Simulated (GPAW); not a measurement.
**Si K ELNES/XANES of Sc on a Y site in YSi2Rh3 from DFT**

What would an atomic-resolution core-loss or X-ray measurement see at and around this defect? System: Sc on a Y site in YSi2Rh3.

Method: X-ray absorption from dipole matrix elements to empty bands, plane-wave PAW PBE, in GPAW 26.7.0.

## (1) Starting point

The cell holds 18 atoms: 9 Rh, 1 Sc, 2 Y and 6 Si. Its edges and angles: a = 6.552 Å, b = 6.552 Å, c = 6.552 Å, α = 92.6°, β = 92.6°, γ = 92.6°. It derives from YSi2Rh3. Sc on a Y site, neutral, in a 18-site supercell of YSi2Rh3.

Coordinates:

```xyz
18
Lattice="5.4719 0.0000 3.6037 -2.7360 4.7388 3.6037 -2.7360 -4.7388 3.6037" Properties=species:S:1:pos:R:3 pbc="T T T"
Rh    2.7360    0.0000    1.8019
Rh    2.7360    0.0000    5.4056
Rh   -2.7360    0.0000    5.4056
Rh   -1.3680   -2.3694    5.4056
Rh    1.3680    2.3694    5.4056
Rh   -1.3680   -2.3694    1.8019
Rh   -1.3680    2.3694    1.8019
Rh   -1.3680    2.3694    5.4056
Rh    1.3680   -2.3694    5.4056
Sc    0.0000    0.0000    0.0000
Y     0.0000    0.0000    3.6037
Y     0.0000    0.0000    7.2075
Si   -2.7360   -1.5796    3.6037
Si    0.0000    3.1592    3.6037
Si    2.7360   -1.5796    3.6037
Si    0.0000   -3.1592    3.6037
Si    2.7360    1.5796    3.6037
Si   -2.7360    1.5796    3.6037
```

## (2) Relaxation

The cell was built by hand, so its atoms are relaxed first: near-edge features follow bond lengths closely.

relax.py reads:

```python
import numpy as np
from ase import Atoms
from ase.parallel import parprint, paropen
from gpaw import GPAW, PW, FermiDirac, Mixer, MixerDif, setup_paths
from ase.optimize import BFGS

atoms = Atoms('Rh9ScY2Si6',
    cell=[[5.47193771, 0, 3.60373789],
     [-2.73596885, 4.73883706, 3.60373789],
     [-2.73596885, -4.73883706, 3.60373789]],
    scaled_positions=[[0.5, 0, 0],
     [0.8333333, 0.3333333, 0.3333333],
     [0.1666667, 0.6666667, 0.6666667],
     [0.3333333, 0.3333333, 0.8333333],
     [0.6666667, 0.6666667, 0.1666667],
     [0, 0, 0.5],
     [0, 0.5, 0],
     [0.3333333, 0.8333333, 0.3333333],
     [0.6666667, 0.1666667, 0.6666667],
     [0, 0, 0],
     [0.3333333, 0.3333333, 0.3333333],
     [0.6666667, 0.6666667, 0.6666667],
     [0, 0.3333333, 0.6666667],
     [0.3333333, 0.6666667, 0],
     [0.6666667, 0, 0.3333333],
     [0.3333333, 0, 0.6666667],
     [0.6666667, 0.3333333, 0],
     [0, 0.6666667, 0.3333333]],
    pbc=True)
atoms.calc = GPAW(legacy_gpaw=True, mode=PW(400, force_complex_dtype=True), xc='PBE', setups={},
    kpts={'size': (3, 3, 3), 'gamma': True}, occupations=FermiDirac(0.08),
    charge=0, mixer=Mixer(0.1, 5, 50), maxiter=150,
    convergence={'density': 0.0001, 'eigenstates': 1e-6}, txt='relax.txt')
steps = []
opt = BFGS(atoms, logfile='-')
opt.attach(lambda: steps.append([atoms.get_potential_energy(), float(np.linalg.norm(atoms.get_forces(), axis=1).max())]))
done = opt.run(fmax=0.06, steps=35)
out = dict(done=bool(done), steps=steps, frac=atoms.get_scaled_positions().tolist())
import json
with paropen('out.json', 'w') as f:
    json.dump(out, f)
```

Run with:

```
$ OMP_NUM_THREADS=1 mpirun -n 4 gpaw python relax.py
```

Numbers of over 12 decimals in the logs are rounded to 6 here.

What it wrote:

```text
Input parameters:
  convergence: {density: 0.0001,
                eigenstates: 1e-06}
  kpts: {gamma: True,
         size: (3, 3, 3)}
  maxiter: 150
  mixer: {backend: pulay,
          beta: 0.1,
          method: separate,
          nmaxold: 5,
          weight: 50}
  mode: {ecut: 400.0,
         force_complex_dtype: True,
         name: pw}
  occupations: {fixmagmom: False,
                name: fermi-dirac,
[...]
Forces in eV/Ang:
[...]
16 Si   -0.03025    0.01747   -0.00001
 17 Si    0.00000   -0.03485    0.00000
Step     Time          Energy          fmax
BFGS:    0 02:15:12     -128.743445        0.188873
BFGS:    1 02:15:23     -128.748297        0.161477
BFGS:    2 02:15:39     -128.762189        0.094564
BFGS:    3 02:15:50     -128.764328        0.131568
[...]
BFGS:   14 02:18:36     -128.848407        0.071568
BFGS:   15 02:18:46     -128.849435        0.054127
[key lines of the parts left out:]
Converged after 5 iterations.
Dipole moment: (0.000000, 0.000000, 0.000000) |e|*Ang
Free energy:   -128.849435
Fermi level: 10.27023
```

Elapsed: 4.2 min, on 4 MPI ranks of Intel Xeon Platinum 8488C (Sapphire Rapids), shared host; peak memory 0.31 GiB.

In 15 steps the energy fell by 106 meV (energies extrapolated to zero smearing) and the largest force to 0.054 eV/Å. Atom 14 (Si; the text counts from 1, the script from 0) is among those that moved most, by 0.16 Å.

## (3) The field without a hole

A plain self-consistent run shows whether there is a gap, which decides the set-up of the core-hole run.

scf.py reads:

```python
import numpy as np
from ase import Atoms
from ase.parallel import parprint, paropen
from gpaw import GPAW, PW, FermiDirac, Mixer, MixerDif, setup_paths
from gpaw.test import gen
setup_paths.insert(0, '.')
gen('Sc', name='nch1s', xcname='PBE', corehole=(1, 0, 0), write_xml=True)
from gpaw.mpi import world
world.barrier()

atoms = Atoms('Rh9ScY2Si6',
    cell=[[5.47193771, 0, 3.60373789],
     [-2.73596885, 4.73883706, 3.60373789],
     [-2.73596885, -4.73883706, 3.60373789]],
    scaled_positions=[[0.5, 0, 0],
     [0.8466679, 0.3458214, 0.3458214],
     [0.1533321, 0.6541786, 0.6541786],
     [0.3458221, 0.3458224, 0.846668],
     [0.6541779, 0.6541776, 0.153332],
     [0, 0, 0.5],
     [0, 0.5, 0],
     [0.3458221, 0.846668, 0.3458224],
     [0.6541779, 0.153332, 0.6541776],
     [0, 0, 0],
     [0.3320991, 0.3320991, 0.3320991],
     [0.6679009, 0.6679009, 0.6679009],
     [1, 0.3167463, 0.6832537],
     [0.3167448, 0.6832551, 0.0000009],
     [0.6832552, 0.9999991, 0.3167449],
     [0.3167448, 0.0000009, 0.6832551],
     [0.6832552, 0.3167449, 0.9999991],
     [0, 0.6832537, 0.3167463]],
    pbc=True)
atoms.calc = calc = GPAW(legacy_gpaw=True, mode=PW(400, force_complex_dtype=True), xc='PBE', setups={9: 'nch1s'},
    kpts={'size': (4, 4, 4), 'gamma': True}, occupations=FermiDirac(0.05),
    charge=0, mixer=Mixer(0.1, 5, 50), maxiter=150,
    convergence={'density': 0.0001, 'eigenstates': 1e-6}, txt='scf.txt')
energy = atoms.get_potential_energy() + calc.get_reference_energy()
ef = calc.get_fermi_level()
out = dict(energy=energy, fermi=ef, forces=atoms.get_forces().tolist())
parprint(f'all-electron energy {energy:.4f} eV, Fermi level {ef:.4f} eV')
ev = np.array([[calc.get_eigenvalues(k, s) for k in range(len(calc.get_ibz_k_points()))] for s in range(calc.get_number_of_spins())])
out['homo'], out['lumo'], out['counts'] = ev[ev < ef].max(), ev[ev > ef].min(), sorted(set((ev < ef).sum((0, 2)).tolist()))
out['filled'] = (ev[:, 0] < ef).sum(1).tolist()
import json
with paropen('out.json', 'w') as f:
    json.dump(out, f)
```

Run with:

```
$ OMP_NUM_THREADS=1 mpirun -n 4 gpaw python scf.py
```

What it wrote:

```text
Input parameters:
  convergence: {density: 0.0001,
                eigenstates: 1e-06}
  kpts: {gamma: True,
         size: (4, 4, 4)}
  maxiter: 150
  mixer: {backend: pulay,
          beta: 0.1,
          method: separate,
          nmaxold: 5,
          weight: 50}
  mode: {ecut: 400.0,
         force_complex_dtype: True,
         name: pw}
  occupations: {fixmagmom: False,
                name: fermi-dirac,
                width: 0.05}
  setups: {9: nch1s}
  xc: PBE

Initialize ...

[... PAW data sets ...]

Reference energy: -1423501.539923  # eV

Spin-paired calculation

[... convergence settings ...]
Symmetries present (total): 4
  [... symmetry matrices ...]

64 k-points: 4 x 4 x 4 Monkhorst-Pack grid + [1/8,1/8,1/8]
24 k-points in the irreducible part of the Brillouin zone
       k-points in crystal coordinates                weights
   0:     0.00000000    0.00000000    0.00000000          1/64
   1:     0.00000000    0.25000000   -0.25000000          2/64
   2:     0.00000000    0.25000000    0.00000000          4/64
   3:     0.00000000    0.25000000    0.25000000          2/64
   4:     0.00000000    0.50000000    0.00000000          2/64
   5:     0.00000000    0.50000000    0.25000000          4/64
   6:     0.00000000    0.50000000    0.50000000          1/64
   7:     0.25000000   -0.25000000   -0.25000000          2/64
   8:     0.25000000    0.00000000   -0.25000000          4/64
   9:     0.25000000    0.00000000    0.00000000          2/64
          ...
  23:     0.50000000    0.50000000    0.50000000          1/64

Wave functions: Plane wave expansion
  Cutoff energy: 400.000 eV
  Number of coefficients (min, max): 5064, 5141
  Pulay-stress correction: 0.000000 eV/Ang^3 (de/decut=0.000000)
  Using FFTW library
  Wavefunction extrapolation:
    Improved wavefunction reuse through dual PAW basis

Occupation numbers: Fermi-Dirac:
  width: 0.0500  # eV

Eigensolver
   Davidson(niter=2)

Densities:
  Coarse grid: 32*32*32 grid
  Fine grid: 64*64*64 grid
  Total Charge: 0.000000

Density mixing:
  Method: separate
  Backend: pulay
  Linear mixing parameter: 0.1
  old densities: 5
  Width of damping distribution: 1.1
  Damping of long wavelength oscillations: 50

[... Hamiltonian set-up ...]
Number of atoms: 18
Number of atomic orbitals: 171
Number of bands in calculation: 120
Number of valence electrons: 192
Bands to converge: occupied

... initialized

Initializing position-dependent things.

Density initialized from atomic densities
Creating initial wave functions:
  120 bands from LCAO basis set

                  Si
                Y
              Rh
              Si    RSi
         Rh      Si   Rh
          SRh    Rh
               Y
              Rh
             Si       Rh

           Rh
               Sc

Atomic positions and initial magnetic moments

Positions:
   0 Rh     2.735969    0.000000    1.801869    ( 0.0000,  0.0000,  0.0000)
   1 Rh     2.740601    0.000000    5.543669    ( 0.0000,  0.0000,  0.0000)
   2 Rh    -2.740601   -0.000000    5.267545    ( 0.0000,  0.0000,  0.0000)
   3 Rh    -1.370300   -2.373426    5.543675    ( 0.0000,  0.0000,  0.0000)
   4 Rh     1.370300    2.373426    5.267539    ( 0.0000,  0.0000,  0.0000)
   5 Rh    -1.367984   -2.369419    1.801869    ( 0.0000,  0.0000,  0.0000)
   6 Rh    -1.367984    2.369419    1.801869    ( 0.0000,  0.0000,  0.0000)
[...]
15 Si    -0.136159   -3.237830    3.603741    ( 0.0000,  0.0000,  0.0000)
  16 Si     0.136159   -3.237830    7.207473    ( 0.0000,  0.0000,  0.0000)
  17 Si    -2.735969    1.736819    3.603738    ( 0.0000,  0.0000,  0.0000)

Unit cell:
           periodic     x           y           z      points  spacing
  1. axis:    yes    5.471938    0.000000    3.603738    32     0.2043
  2. axis:    yes   -2.735969    4.738837    3.603738    32     0.2043
  3. axis:    yes   -2.735969   -4.738837    3.603738    32     0.2043

  Lengths:   6.552025   6.552025   6.552025
  Angles:   92.649081  92.649081  92.649081

Effective grid spacing dv^(1/3) = 0.2045

iter:   1  -134.343760
iter:   2  -132.275505   -0.79  -1.31
iter:   3  -130.201411   -0.63  -1.36
iter:   4  -130.404974   -1.07  -1.64
iter:   5  -128.998711   -1.35  -1.52
iter:   6  -129.281830   -1.78  -2.07
iter:   7  -129.210544   -2.97  -2.05
iter:   8  -128.935293   -2.25  -2.08
iter:   9  -129.132648   -2.55  -2.41
iter:  10  -129.030431   -3.53  -2.15
iter:  11  -128.928104   -2.58  -2.26
iter:  12  -128.915492   -3.19  -2.59
iter:  13  -128.913427c  -3.38  -2.82
iter:  14  -128.911596c  -4.39  -2.92
iter:  15  -128.911716c  -4.73  -3.13
iter:  16  -128.911585c  -5.25  -3.43
iter:  17  -128.911568c  -5.77  -3.85
iter:  18  -128.911569c  -6.46c -3.98
iter:  19  -128.911577c  -6.17c -4.03c

Converged after 19 iterations.

Dipole moment: (0.000000, -0.000000, 0.000000) |e|*Ang

Energy contributions relative to reference atoms: (reference = -1423501.539923)

Kinetic:        +58.219846
Potential:      -66.265961
External:        +0.000000
XC:            -120.425646
Entropy (-ST):   -0.051289
Local:           -0.414173
SIC:             +0.000000
--------------------------
Free energy:   -128.937222
Extrapolated:  -128.911577

Showing only first 2 kpts
 Kpt  Band  Eigenvalues  Occupancy
  0    94      9.76976    1.99962
  0    95      9.99578    1.96555
  0    96      9.99579    1.96554
  0    97     10.20863    0.89391

  1    94     10.13898    1.52991
  1    95     10.16470    1.32102
  1    96     10.21944    0.78866
  1    97     10.50359    0.00442

Fermi level: 10.19798

No gap
No difference between direct/indirect transitions

Forces in eV/Ang:
  0 Rh    0.00000    0.00000    0.00000
  1 Rh    0.04858    0.00000    0.01167
  2 Rh   -0.04858    0.00000   -0.01167
  3 Rh   -0.02428   -0.04211    0.01196
  4 Rh    0.02428    0.04211   -0.01196
  5 Rh   -0.00000    0.00000    0.00000
  6 Rh   -0.00000    0.00000    0.00000
[...]
15 Si    0.04244    0.02444    0.00001
 16 Si   -0.04244    0.02444   -0.00001
 17 Si    0.00000   -0.04883    0.00000
Scalar-relativistic atomic PBE calculation for Sc (Scandium, Z=21)
Core hole in 1s state (1s occupation: 2.0)
600 radial gridpoints.
|------------------------------------------------|
|------------------------------------------------|
[... the atom generator's iteration count ...]

Energy contributions:
-------------------------
Kinetic:     +769.667441
XC:           -38.871080
Potential:  -1494.773747
-------------------------
Total:       -763.977386

state      eigenvalue         ekin         rmax
-----------------------------------------------
1s^2.0 :  -161.561007   214.407363        0.048
2s^2.0 :   -17.428782    36.525079        0.284
2p^6.0 :   -14.268548    35.350547        0.232
3s^2.0 :    -2.022359     7.296567        0.927
3p^6.0 :    -1.235712     6.124888        0.968
3d^1.0 :    -0.118795     2.881054        1.098
4s^2.0 :    -0.153710     0.737881        3.119
4p^0.0 :    -0.053926     0.403527        4.031
-----------------------------------------------
(units: Bohr and Hartree)

Generating PAW setup
Kinetic energy of the core from tauc = 717.534821
Cutoffs:
rc(s)=2.320
rc(p)=2.420
rc(d)=2.260
rc(vbar)=2.260
rc(comp)=2.320
rc(nct)=2.420

Kinetic energy of the core states: 713.968165
Charge: 0.0
Core electrons: 10.0
Valence electrons: 11.0
Pseudo-core charge: 0.000003
Shape function alpha=1.858
Pseudo-electron charge 5.340095
state    eigenvalue         norm
--------------------------------
3s(2) :    -2.022359     0.480014
4s(2) :    -0.153710     0.976041
3p(6) :    -1.235712     0.304297
4p(0) :    -0.053926     0.981965
3d(1) :    -0.118795     0.602199
*d    :     0.881205
--------------------------------

Diagonalizing with gridspacing h=0.050

state   all-electron     PAW
-------------------------------
3s:      -2.022359    -2.022822
3p:      -1.235712    -1.236634
3d:      -0.118795    -0.119348
*f:                    0.061508
-------------------------------
all-electron energy -1423630.4515 eV, Fermi level 10.1980 eV
```

Run time: 86 s. Hardware: 4 MPI ranks; peak memory 0.44 GiB; 5.7 min of CPU time.

The mesh shows no gap, so the system is treated as a metal and the core electron is put at the Fermi level (neutral cell).

## (4) Reference energy of the cell

The photon energy needs a difference of total energies, so the cell and mesh of the coming hole run are first run without a hole.

scf.py, as its differences from that of step 3:

```diff
@@ -26,3 +26,3 @@
      [0.6679009, 0.6679009, 0.6679009],
-     [1, 0.3167463, 0.6832537],
+     [0, 0.3167463, 0.6832537],
      [0.3167448, 0.6832551, 0.0000009],
@@ -34,3 +34,3 @@
 atoms.calc = calc = GPAW(legacy_gpaw=True, mode=PW(400, force_complex_dtype=True), xc='PBE', setups={9: 'nch1s'},
-    kpts={'size': (4, 4, 4), 'gamma': True}, occupations=FermiDirac(0.05),
+    kpts={'size': (3, 3, 3), 'gamma': True}, occupations=FermiDirac(0.1),
     charge=0, mixer=Mixer(0.1, 5, 50), maxiter=150,
```

What it wrote:

```text
Input parameters:
  convergence: {density: 0.0001,
                eigenstates: 1e-06}
  kpts: {gamma: True,
         size: (3, 3, 3)}
  maxiter: 150
  mixer: {backend: pulay,
          beta: 0.1,
          method: separate,
          nmaxold: 5,
          weight: 50}
  mode: {ecut: 400.0,
         force_complex_dtype: True,
         name: pw}
  occupations: {fixmagmom: False,
                name: fermi-dirac,
[...]
4s(2) :    -0.153710     0.976041
3p(6) :    -1.235712     0.304297
4p(0) :    -0.053926     0.981965
3d(1) :    -0.118795     0.602199
*d    :     0.881205
--------------------------------

Diagonalizing with gridspacing h=0.050

state   all-electron     PAW
-------------------------------
3s:      -2.022359    -2.022822
3p:      -1.235712    -1.236634
3d:      -0.118795    -0.119348
*f:                    0.061508
-------------------------------
all-electron energy -1423630.3039 eV, Fermi level 10.2620 eV
[key lines of the parts left out:]
Converged after 22 iterations.
Dipole moment: (0.000000, -0.000000, 0.000000) |e|*Ang
Free energy:   -128.898960
Fermi level: 10.26202
```

Wall time 49 s (4 MPI ranks); peak memory 0.31 GiB.

Reference energy: -1423630.304 eV with the cores included.

(Continued in part 2 of 3.)

[Banner, clock and machine lines of the logs are left out without a mark of their own.]

[Logs are printed without paths, hosts, clocks, repeated set-up lines and the standing remarks that a program may print on its own settings, such as how far it seeks lower states.]

[Hosts, paths, dates, database ids (printed as entryN), source tags and the programs' standing remarks are cut or masked in the printed files.]

[Lists of maxima count a maximum above −3 eV only where it reaches 4 % of the highest in the window and stands out from its surroundings by 2 % of it (1.5 % where it reaches 55 %); shoulders and weaker maxima are passed over, and of the rest the first, up to two pre-edge ones and the few strongest are named.]
